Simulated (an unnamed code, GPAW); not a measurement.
# Accuracy in the optics of BaPb2N2 (model structure)

How far do the settings move the optical read-outs of BaPb2N2 (model structure)? The structure is a model built here, which may or may not match a known phase. The cell is first relaxed with the unnamed code.

Calculated with GPAW 26.7.0; DFT, revPBE, plane-wave PAW (GPAW data sets), scalar-relativistic, RPA, optical limit.

### Step 1. The starting structure

The cell holds 5 atoms: 2 Pb, 1 Ba and 2 N. Its edges and angles: a = 3.685 Å, b = 3.685 Å, c = 35.747 Å, α = 90.0°, β = 90.0°, γ = 120.0°. All Sr replaced by Ba in a single layer of SrPb2N2. Vacuum lies along c. The height across the vacuum is the one that the program set for its solve, not the one typed.

### Step 2. Relaxation

The structure was built or cut out here, so it is relaxed before any spectrum is computed.

This step: DFT, revPBE, plane-wave PAW, default files, scalar-relativistic, relaxation (unnamed code).

input.yaml

```yaml
crystal:
  lattice:
    - [3.68494576, 0.0, 0.0]
    - [-1.84247289, 3.19125664, 0.0]
    - [0.0, 0.0, 21.80736046]
  atoms:
    - { symbol: Pb, position: [0.0, 0.0, 0.36303825] }
    - { symbol: Pb, position: [0.33333333, 0.66666667, 0.63696175] }
    - { symbol: Ba, position: [0.66666667, 0.33333333, 0.5] }
    - { symbol: "N", position: [0.0, 0.0, 0.57709812] }
    - { symbol: "N", position: [0.33333333, 0.66666667, 0.42290188] }
  periodic: [true, true, false]
kpoints:
  mp_grid: { grid: [7, 7, 1] }
scf:
  occupations: { method: fermi_dirac, width: 0.05 }
hamiltonian:
  xc: revpbe
output:
  forces: true
  stress: true
relax:
  f_tol: 0.02
  max_steps: 50
  cell: {}
```

Launch:

```console
> dft run input.yaml --threads 1 --pin off --max-ram 4096MiB --backend cpu --events-out ev --progress --plain --runs-dir out
```

Numbers of over 12 decimals in the logs are rounded to 6 here.

The log of the run:

```text
[...]
cell:  # Å, volume = 429.5507 Å³
    - [3.724959, 5.8361945397126576e-9, 0]
    - [-1.862479, 3.225909, 0]
    - [0, 0, 35.747097]
  atoms:
    - { symbol: Pb, position: [-6.507932117860301e-17, -3.539485428415444e-17, 0.219385] }
    - { symbol: Pb, position: [0.333333, 0.666667, 0.390660] }
    - { symbol: Ba, position: [0.666667, 0.333333, 0.305023] }
    - { symbol: N, position: [-6.426095376456581e-17, -3.9566953707160293e-17, 0.355365] }
    - { symbol: N, position: [0.333333, 0.666667, 0.254681] }
[key lines of the parts left out:]
SCF converged after 8 iterations
Free energy (F): -30561.135527 eV
Fermi energy:    -3.620945 eV
P = ½ c Tr σ = 0.0437 N/m
```

Elapsed: 41 s, on 1 thread of Arm Neoverse V2, shared host; peak memory 0.57 GiB.

With the open boundary the program solves in a cell lengthened to 35.7 Å along the normal; volumes below are of that cell.

The steps of the relaxation:

| step | energy less that of the first step (eV) | largest force component (eV/Å) | volume (Å³) |
| --- | --- | --- | --- |
| 1 | 0.0000 | 0.6989 | 420.37 |
| 2 | -0.0637 | 0.5369 | 429.86 |
| 3 | -0.0902 | 0.2289 | 426.43 |
| 4 | -0.0938 | 0.0848 | 432.07 |
| 5 | -0.0984 | 0.0053 | 429.55 |
| 6* | -0.1010 | 0.0057 | 429.55 |

Relaxation steps marked * repeat the geometry before them on a plane-wave basis chosen anew for their cell, so energy and pressure can jump there.

Forces are held to the 12 operations that the run works with; a distortion that breaks them can't arise in this run.

| cell as run | before | after | change |
| --- | --- | --- | --- |
| a (Å) | 3.685 | 3.725 | +1.1 % |
| b (Å) | 3.685 | 3.725 | +1.1 % |

The atoms that moved most (Å, along periodic axes as changes of fractional coordinates times the final cell, across vacuum about the mean position):

```csv
atom,dx,dy,dz,length
N5,0.000,0.000,-0.118,0.118
N4,0.000,0.000,0.118,0.118
Pb2,0.000,0.000,0.075,0.075
Pb1,0.000,0.000,-0.075,0.075
```

The relaxed structure:

```cif
data_structure
_symmetry_space_group_name_H-M 'P 1'
_symmetry_Int_Tables_number 1
_cell_length_a 3.7250
_cell_length_b 3.7250
_cell_length_c 35.7471
_cell_angle_alpha 90.000
_cell_angle_beta 90.000
_cell_angle_gamma 120.000
_cell_volume 429.55
loop_
_atom_site_label
_atom_site_type_symbol
_atom_site_fract_x
_atom_site_fract_y
_atom_site_fract_z
_atom_site_occupancy
Pb1 Pb 0.00000 0.00000 0.21939 1
Pb2 Pb 0.33333 0.66667 0.39066 1
Ba3 Ba 0.66667 0.33333 0.30502 1
N4 N 0.00000 0.00000 0.35537 1
N5 N 0.33333 0.66667 0.25468 1
```

The relaxation ends with a largest force component of 0.0057 eV/Å.

### Step 3. Ground state

The self-consistent density comes first; it also tells whether there is a gap, which decides the occupations and the need for a Drude term.

This step: DFT, revPBE, plane-wave PAW (GPAW data sets), scalar-relativistic, ground state (GPAW 26.7.0).

The cell differs from the one that the last finished run ended in (c 35.747 → 21.807 Å).

gs.py

```python
from ase import Atoms
from ase.dft.bandgap import bandgap
from gpaw import GPAW, PW, FermiDirac

atoms = Atoms(['Pb', 'Pb', 'Ba', 'N', 'N'],
              cell=[[3.72495890, 0.00000001, 0.00000000],
                    [-1.86247946, 3.22590904, 0.00000000],
                    [0.00000000, 0.00000000, 21.80736046]],
              scaled_positions=[[1.00000000, 1.00000000, 0.35962103],
                                [0.33333333, 0.66666667, 0.64037897],
                                [0.66666667, 0.33333333, 0.50000000],
                                [1.00000000, 1.00000000, 0.58252201],
                                [0.33333333, 0.66666667, 0.41747799]],
              pbc=[True, True, False])
atoms.calc = GPAW(mode=PW(450), xc='revPBE', kpts={'size': (7, 7, 1), 'gamma': True},
                  occupations=FermiDirac(0.05), maxiter=150, txt='gs.txt')
print('energy (eV)', atoms.get_potential_energy())
print('Fermi level (eV)', atoms.calc.get_fermi_level())
print('valence electrons', atoms.calc.get_number_of_electrons())
print('gap (eV)', bandgap(atoms.calc, output=None)[0])
print('direct gap (eV)', bandgap(atoms.calc, direct=True, output=None)[0])
atoms.calc.write('gs.gpw')
```

Launch:

```console
> OMP_NUM_THREADS=1 python gs.py
```

The log of the run:

```text
__  _  _
 | _ |_)|_||  |
 |__||  | ||/\| - 26.7.0

Versions:
  Python: 3.12.14
  ASE:    3.29.0
  Numpy:  2.5.5
  Scipy:  1.18.1
  Libxc:  7.0.0

Input parameters:
  mode=PW(ecut=450.000000),
  kpts=MonkhorstPack(size=(7, 7, 1), gamma=True),
  maxiter=150,
  occupations=Occupations(name='fermi-dirac', width=0.05, fixmagmom=False),
  xc=XC(name='revPBE')

Diagonalizing LCAO Hamiltonian
Converting LCAO to pw mode

[...]
|         17 |        -6.161 |     2.000 |
[...]
|         29 |         5.493 |     0.000 |
|         30 |         5.493 |     0.000 |

Gap: 1.077 eV
Transition (v -> c):
  (s=0, k=0, n=23, [0.00, 0.00, 0.00]) -> (s=0, k=0, n=24, [0.00, 0.00, 0.00])
No difference between direct/indirect transitions
vacuum-level: 4.897  # V

--- standard output ---
energy (eV) -22.664427
Fermi level (eV) 1.207752
valence electrons 48.0
gap (eV) 1.076664
direct gap (eV) 1.076664
[key lines of the parts left out:]
Converged in 13 steps
Free energy:     -22.664428
dipole moment: (-11.735285, -22.099876, 0.000073)  # |e|*Ang
```

Numbers from this step:

```
energy                 : -22.66 eV
Fermi energy           : 1.208 eV
gap on the k-mesh      : 1.077 eV
direct gap on the mesh : 1.077 eV
electrons              : 48
```

There is a gap, 1.08 eV on this mesh (points off the mesh can give less), so no carriers' term is needed.

### Step 4. Bands for the response

The response needs many more empty bands than the density does.

This step: DFT, revPBE, plane-wave PAW (GPAW data sets), scalar-relativistic, bands at fixed density (GPAW 26.7.0).

nscf.py

```python
from ase.dft.bandgap import bandgap
from gpaw import GPAW, FermiDirac

calc = GPAW('gs.gpw').fixed_density(kpts={'size': (14, 14, 1), 'gamma': True}, nbands=59, convergence={'bands': 53},
                                    occupations=FermiDirac(0.001), txt='nscf.txt')
print('gap (eV)', bandgap(calc, output=None)[0])
print('direct gap (eV)', bandgap(calc, direct=True, output=None)[0])
calc.write('full.gpw', mode='all')
```

Launch:

```console
> OMP_NUM_THREADS=1 python nscf.py
```

The log of the run:

```text
Diagonalizing LCAO Hamiltonian
Converting LCAO to pw mode
convergence criteria:
- Maximum integral of absolute [eigenst]ate change: 4e-08 eV^2 / valence electron
maximum number of iterations: 150

SCF iterations
|iter     |      energy | eigst |  dens |
|iter:   1||             | +3.08 |       |
|iter:   2||             | +1.92 |       |
|iter:   3||             | +1.16 |       |
[...]
|iter:  13||             | -6.37 |       |
|iter:  14||             | -7.03 |       |
|iter:  15||             | -7.43c|       |
SCF steps: 15
  __  _  _
 | _ |_)|_||  |
 |__||  | ||/\| - 26.7.0

Versions:
  Python: 3.12.14
  ASE:    3.29.0
  Numpy:  2.5.5
  Scipy:  1.18.1
  Libxc:  7.0.0

Input parameters:
  mode=PW(ecut=450.000000),
  convergence={'bands': 53},
  gpts=array([ 20,  20, 108]),
  kpts=MonkhorstPack(size=(14, 14, 1), gamma=True),
  maxiter=150,
  nbands=59,
  occupations=Occupations(name='fermi-dirac', width=0.001, fixmagmom=False),
  parallel={},
  xc=XC(name='revPBE')

--- standard output ---
gap (eV) 1.076230
direct gap (eV) 1.076664
```

Numbers from this step:

```
gap on the k-mesh : 1.076 eV
```

### Step 5. Dielectric function, RPA

Transitions between filled and empty bands, summed over the zone, give the optical response, so mesh, band count and broadening shape it.

The induced potential is part of this response.

This step: DFT, revPBE, plane-wave PAW (GPAW data sets), scalar-relativistic, RPA, optical limit (GPAW 26.7.0).

df.py

```python
from gpaw.response.df import DielectricFunction

df = DielectricFunction('full.gpw', frequencies={'type': 'nonlinear', 'domega0': 0.03, 'omega2': 8},
                        ecut=50,
                        eta=0.2,
                        nbands=53,
                        truncation='2D',
                        txt='df.txt')
for direction in ['x', 'z']:
    df.get_polarizability(xc='RPA', direction=direction, filename=f'df_{direction}.csv')
```

Launch:

```console
> OMP_NUM_THREADS=1 python df.py
```

The log of the run:

```text
Using integrator: PointIntegrator
NonLinearFrequencyDescriptor(from 0.000 to 40.815 eV, 438 points)
Nonperiodic BCs:  [False False  True]
Using integrator: PointIntegrator
NonLinearFrequencyDescriptor(from 0.000 to 40.815 eV, 438 points)
Nonperiodic BCs:  [False False  True]

Calculating chi0 body with:
    Ground state adapter containing:
    Number of spins: 1
    Number of kpoints: 196
    Number of irreducible kpoints: 100
    Number of completely occupied states: 24
    Number of partially occupied states: 24

    Linear response parametrization:
    q_c: [0.0, 0.0, 0.0]
[...]
Calculating chi0 optical extensions with:
    Ground state adapter containing:
    Number of spins: 1
    Number of kpoints: 196
    Number of irreducible kpoints: 100
    Number of completely occupied states: 24
    Number of partially occupied states: 24

    Linear response parametrization:
    Number of frequency points: 438
    Planewave cutoff: 50.0
    Number of bands: 53
    Number of planewaves: 205
    Broadening (eta): 0.2
Integrating chi0 head and wings.

Symmetries of q_c:
    Direct symmetries (Uq -> q): 1
    Indirect symmetries (TUq -> q): 1
In total 2 allowed symmetries.

100 groups of equivalent kpoints. 48.979592% reduction.

Integral kind: spectral function wings
```

This step gave:

- static polarisability along x: 7.191 Å

Sum at mesh points, not converged in k; values under the direct gap are tails of Lorentzian lines. Absorbance of the free sheet, E ∥ x against photon energy; read off at these points:

| photon energy (eV) | absorbance of the free sheet, E ∥ x (%) |
| --- | --- |
| 0.000 | 0 |
| 0.250 | 0.0113 |
| 0.500 | 0.0480 |
| 0.750 | 0.121 |
| 1.000 | 0.260 |
| 1.250 | 0.564 |
| 1.500 | 1.39 |
| 1.750 | 2.76 |
| 2.000 | 4.43 |
| 2.250 | 5.09 |
| 2.500 | 9.69 |
| 2.750 | 14.2 |
| 3.000 | 17.7 |
| 3.179 | 19.0 |
| 3.250 | 18.8 |
| 3.500 | 17.7 |
| 3.750 | 16.9 |
| 4.000 | 18.6 |
| 4.250 | 17.9 |
| 4.500 | 17.6 |
| 4.750 | 16.0 |
| 5.000 | 14.5 |
| 5.250 | 14.4 |
| 5.500 | 14.6 |
| 5.750 | 16.1 |
| 5.969 | 17.9 |
| 6.000 | 17.8 |
| 6.250 | 15.2 |
| 6.500 | 12.6 |
| 6.750 | 10.8 |
| 7.000 | 9.80 |
| 7.250 | 8.88 |
| 7.500 | 8.78 |
| 7.750 | 8.06 |
| 8.000 | 7.25 |
| 8.250 | 6.79 |
| 8.500 | 7.60 |
| 8.750 | 7.80 |
| 9.000 | 7.57 |
| 9.250 | 7.43 |
| 9.500 | 7.36 |
| 9.750 | 7.12 |
| 10.000 | 6.43 |

### Step 6. Fewer bands

Against step 5, at the same geometry, the band count changes.

How many empty bands does the window need?

Edit df.py of step 5 so:

```diff
@@ -5,6 +5,6 @@
                         eta=0.2,
-                        nbands=53,
+                        nbands=33,
                         truncation='2D',
                         txt='df.txt')
-for direction in ['x', 'z']:
+for direction in ['x']:
     df.get_polarizability(xc='RPA', direction=direction, filename=f'df_{direction}.csv')
```

Launch:

```console
> OMP_NUM_THREADS=1 python df.py
```

The log of the run:

```text
Using integrator: PointIntegrator
NonLinearFrequencyDescriptor(from 0.000 to 33.419 eV, 409 points)
Nonperiodic BCs:  [False False  True]
Using integrator: PointIntegrator
NonLinearFrequencyDescriptor(from 0.000 to 33.419 eV, 409 points)
Nonperiodic BCs:  [False False  True]

Calculating chi0 body with:
    Ground state adapter containing:
    Number of spins: 1
    Number of kpoints: 196
    Number of irreducible kpoints: 100
    Number of completely occupied states: 24
    Number of partially occupied states: 24

    Linear response parametrization:
    q_c: [0.0, 0.0, 0.0]
[...]
Calculating chi0 optical extensions with:
    Ground state adapter containing:
    Number of spins: 1
    Number of kpoints: 196
    Number of irreducible kpoints: 100
    Number of completely occupied states: 24
    Number of partially occupied states: 24

    Linear response parametrization:
    Number of frequency points: 409
    Planewave cutoff: 50.0
    Number of bands: 33
    Number of planewaves: 205
    Broadening (eta): 0.2
Integrating chi0 head and wings.

Symmetries of q_c:
    Direct symmetries (Uq -> q): 1
    Indirect symmetries (TUq -> q): 1
In total 2 allowed symmetries.

100 groups of equivalent kpoints. 48.979592% reduction.

Integral kind: spectral function wings
```

This step gave:

* static polarisability along x: 6.780 Å

The runs together. Absorbance of the free sheet against photon energy; read off at these points:

```
photon energy (eV)  base run (%)  fewer bands (%)
             0.000             0                0
             0.250        0.0113           0.0112
             0.500        0.0480           0.0476
             0.750         0.121            0.120
             1.000         0.260            0.258
             1.250         0.564            0.561
             1.500          1.39             1.38
             1.750          2.76             2.75
             2.000          4.43             4.41
             2.250          5.09             5.06
             2.500          9.69             9.64
             2.750          14.2             14.1
             3.000          17.7             17.6
             3.179          19.0             18.9
             3.250          18.8             18.7
             3.500          17.7             17.8
             3.750          16.9             17.0
             4.000          18.6             18.7
             4.250          17.9             18.1
             4.500          17.6             17.8
             4.750          16.0             16.3
             5.000          14.5             14.8
             5.250          14.4             14.7
             5.500          14.6                -
             5.750          16.1                -
             5.969          17.9                -
             6.000          17.8                -
             6.250          15.2                -
             6.500          12.6                -
             6.750          10.8                -
             7.000          9.80                -
             7.250          8.88                -
             7.500          8.78                -
             7.750          8.06                -
             8.000          7.25                -
             8.250          6.79                -
             8.500          7.60                -
             8.750          7.80                -
             9.000          7.57                -
             9.250          7.43                -
             9.500          7.36                -
             9.750          7.12                -
            10.000          6.43                -
```

The static polarisability goes from 7.19 to 6.78 Å.

### Step 7. Local-field cutoff, 130 eV

The size of the dielectric matrix is changed.

df.py

```python
from gpaw.response.df import DielectricFunction

df = DielectricFunction('full.gpw', frequencies={'type': 'nonlinear', 'domega0': 0.03, 'omega2': 8},
                        ecut=130,
                        eta=0.2,
                        nbands=53,
                        truncation='2D',
                        txt='df.txt')
for direction in ['z']:
    df.get_polarizability(xc='RPA', direction=direction, filename=f'df_{direction}.csv')
```

Launch:

```console
> OMP_NUM_THREADS=1 python df.py
```

The log of the run:

```text
Using integrator: PointIntegrator
NonLinearFrequencyDescriptor(from 0.000 to 40.815 eV, 438 points)
Nonperiodic BCs:  [False False  True]
Using integrator: PointIntegrator
NonLinearFrequencyDescriptor(from 0.000 to 40.815 eV, 438 points)
Nonperiodic BCs:  [False False  True]

Calculating chi0 body with:
    Ground state adapter containing:
    Number of spins: 1
    Number of kpoints: 196
    Number of irreducible kpoints: 100
    Number of completely occupied states: 24
    Number of partially occupied states: 24

    Linear response parametrization:
    q_c: [0.0, 0.0, 0.0]
[...]
Calculating chi0 optical extensions with:
    Ground state adapter containing:
    Number of spins: 1
    Number of kpoints: 196
    Number of irreducible kpoints: 100
    Number of completely occupied states: 24
    Number of partially occupied states: 24

    Linear response parametrization:
    Number of frequency points: 438
    Planewave cutoff: 130.0
    Number of bands: 53
    Number of planewaves: 887
    Broadening (eta): 0.2
Integrating chi0 head and wings.

Symmetries of q_c:
    Direct symmetries (Uq -> q): 1
    Indirect symmetries (TUq -> q): 1
In total 2 allowed symmetries.

100 groups of equivalent kpoints. 48.979592% reduction.

Integral kind: spectral function wings
```

The runs together. Table of Im polarisability per area by photon energy; read off at these points:

```
photon energy (eV)  base run (Å)  local-field cutoff, 130 eV (Å)
             0.000             0                               0
             0.250       0.00123                         0.00121
             0.500       0.00273                         0.00268
             0.750       0.00520                         0.00509
             1.000        0.0111                          0.0108
             1.250        0.0199                          0.0193
             1.500        0.0238                          0.0232
             1.750        0.0230                          0.0222
             2.000        0.0284                          0.0275
             2.250        0.0332                          0.0321
             2.500        0.0496                          0.0482
             2.750        0.0511                          0.0503
             3.000        0.0547                          0.0542
             3.250        0.0589                          0.0585
             3.500        0.0740                          0.0736
             3.750        0.0976                          0.0978
             4.000         0.109                           0.110
             4.250         0.113                           0.112
             4.500         0.126                           0.125
             4.750         0.152                           0.153
             5.000         0.169                           0.169
             5.250         0.200                           0.200
             5.500         0.183                           0.183
             5.750         0.181                           0.181
             6.000         0.194                           0.194
             6.250         0.181                           0.182
             6.500         0.202                           0.203
             6.710         0.234                           0.236
             6.750         0.234                           0.236
             7.000         0.204                           0.207
             7.250         0.186                           0.188
             7.500         0.195                           0.199
             7.750         0.180                           0.183
             8.000         0.161                           0.161
             8.250         0.173                           0.170
             8.500         0.193                           0.188
             8.750         0.210                           0.205
             9.000         0.246                           0.243
             9.250         0.280                           0.278
             9.500         0.304                           0.301
             9.750         0.321                           0.317
            10.000         0.360                           0.355
```

The Im polarisability per area (base run) has a distinct peak at 6.71 eV. 

(Continued in part 2 of 2.)

[Machine, clock and banner lines and Python warnings are left out of the logs.]

[Logs are printed without paths, hosts, clocks, repeated set-up lines and the standing remarks that a program may print on its own settings, such as how far it seeks lower states.]

[Hosts, paths, dates, database ids (printed as entryN), source tags and the programs' standing remarks are cut or masked in the printed files.]
